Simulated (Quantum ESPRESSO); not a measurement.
# Monolayer TlF: surface electronic structure, part 6 of 11

Aim: the bands that angle-resolved photoemission would see on monolayer TlF, and the vacuum level.

Quantum ESPRESSO 7.5; DFT, PBE, plane waves, ultrasoft GBRV pseudopotentials, scalar-relativistic (the session's first sound run).

So far. Step 2 (The crystal that the slab is cut from): At this level the gap is 1.94 eV on the k-mesh of the self-consistent run, which can miss the band edges.

## 7. Bands by layer (continued)

States with weight above 0.08 nearest the zero at S of the zone, within the window kept, -5.0 to 6.4 eV (levels that the program groups as degenerate share a row):

| E (eV) | weight, total | weight, top | weight, middle |
| --- | --- | --- | --- |
| -4.98 | 1.00 | 0.21 | 0.58 |
| -2.07 | 1.00 | 0.23 | 0.53 |
| -1.96 | 1.00 | 0.06 | 0.87 |
| 0.00 | 1.00 | 0.15 | 0.71 |
| 3.11 | 1.00 | 0.29 | 0.41 |
| 3.52 | 1.00 | 0.47 | 0.05 |

States with weight above 0.08 nearest the zero at Γ of the zone, within the window kept, -5.0 to 6.4 eV (levels that the program groups as degenerate share a row):

| E (eV) | weight, total | weight, top | weight, middle |
| --- | --- | --- | --- |
| -4.08 | 1.00 | 0.25 | 0.50 |
| -2.65 | 1.00 | 0.08 | 0.85 |
| -2.40 | 1.00 | 0.07 | 0.85 |
| -2.38 | 1.00 | 0.26 | 0.47 |
| 2.71 | 1.00 | 0.45 | 0.08 |
| 4.24 | 1.00 | 0.16 | 0.01 |
| 5.41 | 1.00 | 0.16 | 0.01 |
| 5.47 | 1.00 | 0.25 | 0.03 |

States with weight above 0.08 nearest the zero at N of the zone, within the window kept, -5.0 to 6.4 eV (levels that the program groups as degenerate share a row):

| E (eV) | weight, total | weight, top | weight, middle |
| --- | --- | --- | --- |
| -3.26 | 1.00 | 0.10 | 0.80 |
| -3.15 | 1.00 | 0.10 | 0.79 |
| -2.43 | 1.00 | 0.24 | 0.53 |
| -2.06 | 1.00 | 0.23 | 0.54 |
| 4.98 | 1.00 | 0.47 | 0.05 |
| 5.07 | 1.00 | 0.28 | 0.45 |
| 5.74 | 1.00 | 0.28 | 0.43 |

States with weight above 0.08 nearest the zero at P of the zone, within the window kept, -5.0 to 6.4 eV (levels that the program groups as degenerate share a row):

| E (eV) | weight, total | weight, top | weight, middle |
| --- | --- | --- | --- |
| -3.26 | 1.00 | 0.10 | 0.80 |
| -3.15 | 1.00 | 0.10 | 0.79 |
| -2.43 | 1.00 | 0.24 | 0.53 |
| -2.06 | 1.00 | 0.23 | 0.54 |
| 4.98 | 1.00 | 0.47 | 0.05 |
| 5.07 | 1.00 | 0.28 | 0.45 |
| 5.74 | 1.00 | 0.28 | 0.43 |

## 8. With spin–orbit coupling: self-consistent run

This step: DFT, PBE, plane waves, norm-conserving PseudoDojo pseudopotentials, with spin-orbit coupling (Quantum ESPRESSO 7.5).

Spin–orbit coupling splits and shifts levels of heavy atoms, so the bands are solved again with spinors.

The input, scf.in:

```
&control
  calculation = 'scf'
  prefix = 'pes'
  outdir = './tmp'
  pseudo_dir = './pp'
  tprnfor = .true.
/
&system
  ibrav = 0
  nat = 2
  ntyp = 2
  ecutwfc = 84.0
  ecutrho = 336.0
  occupations = 'smearing'
  nbnd = 36
  smearing = 'fd'
  degauss = 0.00147
  noncolin = .true.
  lspinorb = .true.
/
&electrons
  conv_thr = 2e-09
  mixing_beta = 0.3
  electron_maxstep = 120
  mixing_mode = 'local-TF'
/
ATOMIC_SPECIES
Tl 204.3800 Tl.upf
F 18.9984 F.upf
CELL_PARAMETERS angstrom
 3.775825430 -0.000000000 0.000000000
 -0.222641550 3.769255500 0.000000000
 0.000000000 0.000000000 14.999998930
ATOMIC_POSITIONS crystal
Tl 0.500000000 0.500000000 0.500000050
F 0.000000000 0.000000000 0.500000050
K_POINTS automatic
8 8 1 0 0 0
```

Started as:

```bash
OMP_NUM_THREADS=1 mpirun -n 8 pw.x -nk 8 -in scf.in > scf.out
```

The log of the run:

```text
[banner, memory and clock lines left out]
Program PWSCF v.7.5 starts

          URL

     Message from routine setup:
     using ibrav=0 with symmetry is DISCOURAGED, use correct ibrav instead

     G-vector sticks info

     bravais-lattice index     =            0
     lattice parameter (alat)  =       7.1353  a.u.
     unit-cell volume          =    1440.6395 (a.u.)^3
     number of atoms/cell      =            2
     number of atomic types    =            2
     number of electrons       =        20.00
     number of Kohn-Sham states=           36
     kinetic-energy cutoff     =      84.0000  Ry
     charge density cutoff     =     336.0000  Ry
     scf convergence threshold =      2.0E-09
     mixing beta               =       0.3000
     number of iterations used =            8  local-TF  mixing
     Exchange-correlation= PBE
                           (   1   4   3   4   0   0   0)
     Non magnetic calculation with spin-orbit

     celldm(1)=   7.135276  celldm(2)=   0.000000  celldm(3)=   0.000000
     celldm(4)=   0.000000  celldm(5)=   0.000000  celldm(6)=   0.000000

     crystal axes: (cart. coord. in units of alat)
               a(1) = (   1.000000  -0.000000   0.000000 )
               a(2) = (  -0.058965   0.998260   0.000000 )
               a(3) = (   0.000000   0.000000   3.972641 )

     reciprocal axes: (cart. coord. in units 2 pi/alat)
               b(1) = (  1.000000  0.059068 -0.000000 )
               b(2) = (  0.000000  1.001743 -0.000000 )
               b(3) = ( -0.000000 -0.000000  0.251722 )

     PseudoPot. # 1 for Tl read from file:
     ./pp/Tl.upf
     Pseudo is Norm-conserving + core correction, Zval = 13.0
     Generated using ONCVPSP code by D. R. Hamann
     Using radial grid of 2130 points, 10 beta functions with:
                l(1) =   0
                l(2) =   0
                l(3) =   1
                l(4) =   1
                l(5) =   1
                l(6) =   1
                l(7) =   2
                l(8) =   2
                l(9) =   2
               l(10) =   2

     PseudoPot. # 2 for F  read from file:
     ./pp/F.upf
     Pseudo is Norm-conserving + core correction, Zval =  7.0
     Generated using ONCVPSP code by D. R. Hamann
     Using radial grid of  832 points,  8 beta functions with:
                l(1) =   0
                l(2) =   0
                l(3) =   1
                l(4) =   1
                l(5) =   1
                l(6) =   1
                l(7) =   2
                l(8) =   2

     atomic species   valence    mass     pseudopotential
     Tl               13.00   204.38000     Tl( 1.00)
     F                 7.00    18.99840     F ( 1.00)

      4 Sym. Ops., with inversion, found

   Cartesian axes

     site n.     atom                  positions (alat units)
         1        Tl     tau(   1) = (   0.4705175   0.4991300   1.9863207  )
         2        F      tau(   2) = (   0.0000000   0.0000000   1.9863207  )

     number of k points=    34  Fermi-Dirac smearing, width (Ry)=  0.0015
                       cart. coord. in units 2pi/alat
        k(    1) = (   0.0000000   0.0000000   0.0000000), wk =   0.0156250
        k(    2) = (   0.0000000   0.1252179   0.0000000), wk =   0.0312500
        k(    3) = (   0.0000000   0.2504358   0.0000000), wk =   0.0312500
        k(    4) = (   0.0000000   0.3756536   0.0000000), wk =   0.0312500
        k(    5) = (   0.0000000  -0.5008715   0.0000000), wk =   0.0156250
        k(    6) = (   0.1250000   0.0073835   0.0000000), wk =   0.0312500
        k(    7) = (   0.1250000   0.1326014   0.0000000), wk =   0.0312500
        k(    8) = (   0.1250000   0.2578192   0.0000000), wk =   0.0312500
        k(    9) = (   0.1250000   0.3830371   0.0000000), wk =   0.0312500
        k(   10) = (   0.1250000  -0.4934880   0.0000000), wk =   0.0312500
        k(   11) = (   0.1250000  -0.3682702   0.0000000), wk =   0.0312500
        k(   12) = (   0.1250000  -0.2430523   0.0000000), wk =   0.0312500
        k(   13) = (   0.1250000  -0.1178344   0.0000000), wk =   0.0312500
        k(   14) = (   0.2500000   0.0147669   0.0000000), wk =   0.0312500
        k(   15) = (   0.2500000   0.1399848   0.0000000), wk =   0.0312500
        k(   16) = (   0.2500000   0.2652027   0.0000000), wk =   0.0312500
[...]
k(   27) = (   0.3750000  -0.3535032   0.0000000), wk =   0.0312500
        k(   28) = (   0.3750000  -0.2282853   0.0000000), wk =   0.0312500
        k(   29) = (   0.3750000  -0.1030675   0.0000000), wk =   0.0312500
        k(   30) = (  -0.5000000  -0.0295339   0.0000000), wk =   0.0156250
        k(   31) = (  -0.5000000   0.0956840   0.0000000), wk =   0.0312500
        k(   32) = (  -0.5000000   0.2209019   0.0000000), wk =   0.0312500
        k(   33) = (  -0.5000000   0.3461197   0.0000000), wk =   0.0312500
        k(   34) = (  -0.5000000  -0.5304054   0.0000000), wk =   0.0156250

     Dense  grid:   149843 G-vectors     FFT dimensions: (  45,  45, 180)

     Initial potential from superposition of free atoms

     starting charge      19.9944, renormalised to      20.0000

     negative rho (up, down):  1.388E-05 0.000E+00
     Starting wfcs are   26 randomized atomic wfcs +   10 random wfcs

     per-process dynamical memory:   274.3 Mb

     Self-consistent Calculation

     iteration #  1     ecut=    84.00 Ry     beta= 0.30
     Davidson diagonalization with overlap
     ethr =  1.00E-02,  avg # of iterations =  8.9

     total energy              =    -170.73712406 Ry
     estimated scf accuracy    <       0.35124492 Ry

     iteration #  2     ecut=    84.00 Ry     beta= 0.30
     Davidson diagonalization with overlap
     ethr =  1.76E-03,  avg # of iterations =  1.0

     total energy              =    -170.66407596 Ry
     estimated scf accuracy    <       0.17101819 Ry

     iteration #  3     ecut=    84.00 Ry     beta= 0.30
     Davidson diagonalization with overlap
     ethr =  8.55E-04,  avg # of iterations =  2.1

     total energy              =    -170.68853270 Ry
     estimated scf accuracy    <       0.02046214 Ry

     iteration #  4     ecut=    84.00 Ry     beta= 0.30
     Davidson diagonalization with overlap
     ethr =  1.02E-04,  avg # of iterations =  6.7

     total energy              =    -170.67577306 Ry
     estimated scf accuracy    <       0.02890628 Ry

     iteration #  5     ecut=    84.00 Ry     beta= 0.30
     Davidson diagonalization with overlap
     ethr =  1.02E-04,  avg # of iterations =  2.4

     negative rho (up, down):  2.479E-03 0.000E+00

[...]
Davidson diagonalization with overlap
     ethr =  1.77E-06,  avg # of iterations =  5.2

     negative rho (up, down):  3.296E-05 0.000E+00

     total energy              =    -170.68572382 Ry
     estimated scf accuracy    <       0.00000069 Ry

     iteration # 14     ecut=    84.00 Ry     beta= 0.30
     Davidson diagonalization with overlap
     ethr =  3.44E-09,  avg # of iterations =  2.7

     negative rho (up, down):  3.959E-05 0.000E+00

     total energy              =    -170.68572439 Ry
     estimated scf accuracy    <       0.00000027 Ry

     iteration # 15     ecut=    84.00 Ry     beta= 0.30
     Davidson diagonalization with overlap
     ethr =  1.36E-09,  avg # of iterations =  2.0

     negative rho (up, down):  9.888E-08 0.000E+00

     total energy              =    -170.68572436 Ry
     estimated scf accuracy    <       0.00000004 Ry

     iteration # 16     ecut=    84.00 Ry     beta= 0.30
     Davidson diagonalization with overlap
     ethr =  1.89E-10,  avg # of iterations =  3.6

     negative rho (up, down):  1.520E-06 0.000E+00

     total energy              =    -170.68572432 Ry
     estimated scf accuracy    <       0.00000012 Ry

     iteration # 17     ecut=    84.00 Ry     beta= 0.30
     Davidson diagonalization with overlap
     ethr =  1.89E-10,  avg # of iterations =  2.3

     End of self-consistent calculation

          k = 0.0000 0.0000 0.0000 ( 18815 PWs)   bands (ev):

   -23.4843 -23.4843 -13.6467 -13.6467 -13.5283 -13.5283 -11.4771 -11.4771
   -11.4380 -11.4380 -11.2670 -11.2670  -6.7853  -6.7853  -5.4428  -5.4428
    -5.1688  -5.1688  -5.1439  -5.1439  -0.1051  -0.1051   1.8186   1.8186
     2.9255   2.9255   3.0534   3.0534   5.0869   5.0869   6.0655   6.0655
     6.1702   6.1702   6.8579   6.8579

          k = 0.0000 0.1252 0.0000 ( 18736 PWs)   bands (ev):

   -23.4762 -23.4762 -13.6503 -13.6503 -13.5293 -13.5293 -11.4833 -11.4833
   -11.4336 -11.4336 -11.2889 -11.2889  -7.0339  -7.0339  -5.2332  -5.2332
    -5.0987  -5.0987  -4.8991  -4.8991  -0.0290  -0.0290   1.9748   1.9748
     3.0422   3.0422   3.1980   3.1980   4.4432   4.4432   5.8751   5.8751
     6.2948   6.2948   6.4890   6.4890

          k = 0.0000 0.2504 0.0000 ( 18767 PWs)   bands (ev):

   -23.4565 -23.4565 -13.6605 -13.6605 -13.5326 -13.5326 -11.5037 -11.5037
   -11.4251 -11.4251 -11.3320 -11.3320  -7.3980  -7.3980  -5.0114  -5.0114
    -4.9874  -4.9874  -4.1232  -4.1232   0.1688   0.1688   2.2714   2.2714
     2.7620   2.7620   3.5246   3.5246   3.8226   3.8226   5.7077   5.7077
     6.2092   6.2092   6.8806   6.8806

          k = 0.0000 0.3757 0.0000 ( 18746 PWs)   bands (ev):

   -23.4367 -23.4367 -13.6723 -13.6723 -13.5374 -13.5374 -11.5317 -11.5317
   -11.4322 -11.4322 -11.3487 -11.3487  -7.6315  -7.6315  -4.8777  -4.8777
    -4.8132  -4.8132  -3.2453  -3.2453   0.2748   0.2748   1.2067   1.2067
     3.3508   3.3509   4.0149   4.0149   4.5752   4.5752   5.4587   5.4588
     5.5986   5.5987   6.0678   6.0678

          k = 0.0000-0.5009 0.0000 ( 18712 PWs)   bands (ev):

[...]
5.6358   5.6358   5.6491   5.6491

          k = 0.1250 0.0074 0.0000 ( 18736 PWs)   bands (ev):

[...]
6.2948   6.2948   6.4890   6.4890

          k = 0.1250 0.1326 0.0000 ( 18747 PWs)   bands (ev):

[...]
6.0975   6.0975   6.6752   6.6752

          k = 0.1250 0.2578 0.0000 ( 18751 PWs)   bands (ev):

[...]
6.1667   6.1668   7.1476   7.1477

          k = 0.1250 0.3830 0.0000 ( 18750 PWs)   bands (ev):

[...]
5.5700   5.5700   6.0867   6.0867

          k = 0.1250-0.4935 0.0000 ( 18715 PWs)   bands (ev):

[...]
5.5945   5.5945   5.8387   5.8387

          k = 0.1250-0.3683 0.0000 ( 18753 PWs)   bands (ev):

[...]
5.6267   5.6267   6.3002   6.3002

          k = 0.1250-0.2431 0.0000 ( 18765 PWs)   bands (ev):

[...]
6.2001   6.2001   7.0525   7.0525

          k = 0.1250-0.1178 0.0000 ( 18747 PWs)   bands (ev):

[...]
6.1005   6.1005   6.6031   6.6031

          k = 0.2500 0.0148 0.0000 ( 18767 PWs)   bands (ev):

[...]
6.2092   6.2092   6.8806   6.8806

          k = 0.2500 0.1400 0.0000 ( 18751 PWs)   bands (ev):

[...]
6.1667   6.1668   7.1476   7.1476

          k = 0.2500 0.2652 0.0000 ( 18724 PWs)   bands (ev):

[...]
6.4778   6.4778   7.0371   7.0371

          k = 0.2500 0.3904 0.0000 ( 18703 PWs)   bands (ev):

[...]
k = 0.2500-0.4861 0.0000 ( 18702 PWs)   bands (ev):

[...]
k = 0.2500-0.3609 0.0000 ( 18714 PWs)   bands (ev):

[...]
k = 0.2500-0.2357 0.0000 ( 18775 PWs)   bands (ev):

[...]
k = 0.2500-0.1105 0.0000 ( 18765 PWs)   bands (ev):

[...]
k = 0.3750 0.0222 0.0000 ( 18746 PWs)   bands (ev):

[...]
k = 0.3750 0.1474 0.0000 ( 18750 PWs)   bands (ev):

[...]
k = 0.3750 0.2726 0.0000 ( 18703 PWs)   bands (ev):

[...]
k = 0.3750 0.3978 0.0000 ( 18674 PWs)   bands (ev):

[...]
k = 0.3750-0.4787 0.0000 ( 18676 PWs)   bands (ev):

[...]
k = 0.3750-0.3535 0.0000 ( 18707 PWs)   bands (ev):

[...]
6.6153   6.6153   6.7839   6.7839

          k = 0.3750-0.2283 0.0000 ( 18714 PWs)   bands (ev):

[...]
6.0664   6.0664   6.8332   6.8332

          k = 0.3750-0.1031 0.0000 ( 18753 PWs)   bands (ev):

[...]
5.6267   5.6267   6.3002   6.3002

          k =-0.5000-0.0295 0.0000 ( 18712 PWs)   bands (ev):

[...]
5.6358   5.6358   5.6491   5.6491

          k =-0.5000 0.0957 0.0000 ( 18715 PWs)   bands (ev):

[...]
5.5944   5.5945   5.8387   5.8387

          k =-0.5000 0.2209 0.0000 ( 18702 PWs)   bands (ev):

[...]
6.0005   6.0005   6.2509   6.2510

          k =-0.5000 0.3461 0.0000 ( 18676 PWs)   bands (ev):

   -23.4322 -23.4322 -13.6615 -13.6615 -13.4363 -13.4363 -11.4822 -11.4822
   -11.4071 -11.4071 -11.1632 -11.1632  -6.5700  -6.5700  -5.8174  -5.8174
    -4.8300  -4.8300  -4.4496  -4.4496   1.3230   1.3230   2.4025   2.4025
     3.1448   3.1449   5.4078   5.4078   5.7236   5.7236   6.1941   6.1941
     6.3803   6.3803   6.8810   6.8810

          k =-0.5000-0.5304 0.0000 ( 18658 PWs)   bands (ev):

   -23.4329 -23.4329 -13.6597 -13.6597 -13.4183 -13.4183 -11.4766 -11.4766
   -11.3996 -11.3996 -11.1249 -11.1249  -6.0757  -6.0757  -5.9014  -5.9014
    -5.1274  -5.1274  -4.8296  -4.8296   1.5151   1.5151   2.6502   2.6502
     3.1600   3.1600   5.7443   5.7443   6.3328   6.3328   6.4288   6.4289
     6.9067   6.9072   7.0212   7.0382

     the Fermi energy is    -2.1042 ev

!    total energy              =    -170.68572434 Ry
     estimated scf accuracy    <          8.1E-10 Ry
     smearing contrib. (-TS)   =      -0.00000000 Ry
     internal energy E=F+TS    =    -170.68572434 Ry

     The total energy is F=E-TS. E is the sum of the following terms:
     one-electron contribution =    -406.82007134 Ry
     hartree contribution      =     212.11797335 Ry
     xc contribution           =     -49.17271730 Ry
     ewald contribution        =      73.18909095 Ry

     convergence has been achieved in  17 iterations

     Forces acting on atoms (cartesian axes, Ry/au):

     atom    1 type  1   force =     0.00000000    0.00000000    0.00000000
     atom    2 type  2   force =     0.00000000    0.00000000    0.00000000

     Total force =     0.000000     Total SCF correction =     0.000000

     XML data file, charge density, pseudopotentials, collected wavefunctions

                                        0.00s GPU  (     358 calls)
```

It took 7.2 min on 8 MPI ranks of Arm Neoverse N1, shared host.

This step gave:

```yaml
free_energy: -2322.2976 eV
fermi_energy: -2.104 eV
gap_on_the_k_mesh: 2.646 eV
```

## 9. With spin–orbit coupling: planar potential

pp.x writes the bare plus Hartree potential and average.x takes its planar mean, whose flat part in the vacuum is the vacuum level.

The input, pp.in:

```
&inputpp
  prefix = 'pes'
  outdir = './tmp'
  filplot = 'v.dat'
  plot_num = 11
/
```

The input, average.in:

```
1
v.dat
1.0
400
3
3.779
```

Started as:

```bash
OMP_NUM_THREADS=1 pp.x -in pp.in > pp.out
OMP_NUM_THREADS=1 average.x < average.in > average.out
```

The log of the run:

```text
[banner, memory and clock lines left out]
Program POST-PROC v.7.5 starts

          URL

     ./tmp/pes.save/

     IMPORTANT: XC functional enforced from input :
     Exchange-correlation= PBE
                           (   1   4   3   4   0   0   0)
     Any further DFT definition will be discarded
     Please, verify this is what you really want

     G-vector sticks info

     Calling punch_plot, plot_num =  11
     Writing data to file  v.dat
     Message from routine chdens:
     namelist plot not found or invalid, exiting
```

Run time: 2.2 s. Hardware: 1 MPI rank.

Numbers from this step:

```
ionisation potential, upper face                                    : 4.904 eV
upper vacuum level less the lowest empty level (Kohn–Sham affinity) : 2.259 eV
ionisation potential, lower face                                    : 4.904 eV
```

From the valence-band maximum. The planar mean, electrostatic potential by z:

| z (Å) | planar mean, electrostatic potential (eV) |
| --- | --- |
| 0.0 | 4.90 |
| 0.5 | 4.90 |
| 1.0 | 4.90 |
| 1.5 | 4.90 |
| 2.0 | 4.90 |
| 2.5 | 4.90 |
| 3.0 | 4.90 |
| 3.5 | 4.90 |
| 4.0 | 4.90 |
| 4.5 | 4.90 |
| 5.0 | 4.88 |
| 5.5 | 4.80 |
| 6.0 | 4.45 |
| 6.5 | 2.78 |
| 7.0 | -3.84 |
| 7.5 | -12.9 |
| 8.0 | -3.84 |
| 8.5 | 2.78 |
| 9.0 | 4.45 |
| 9.5 | 4.80 |
| 10.0 | 4.88 |
| 10.5 | 4.90 |
| 11.0 | 4.90 |
| 11.5 | 4.90 |
| 12.0 | 4.90 |
| 12.5 | 4.90 |
| 13.0 | 4.90 |
| 13.5 | 4.90 |
| 14.0 | 4.90 |
| 14.5 | 4.90 |

(Part 6 of 11 ends here.)

[Logs are printed without paths, hosts, clocks, repeated set-up lines and the standing remarks that a program may print on its own settings, such as how far it seeks lower states.]

[Hosts, paths, dates, database ids (printed as entryN), source tags and the programs' standing remarks are cut or masked in the printed files.]

[Maps of the electrostatic potential energy from the unnamed code leave out the sawtooth potential of an applied field or a dipole correction, so their vacuum need not be flat; work functions include it.]
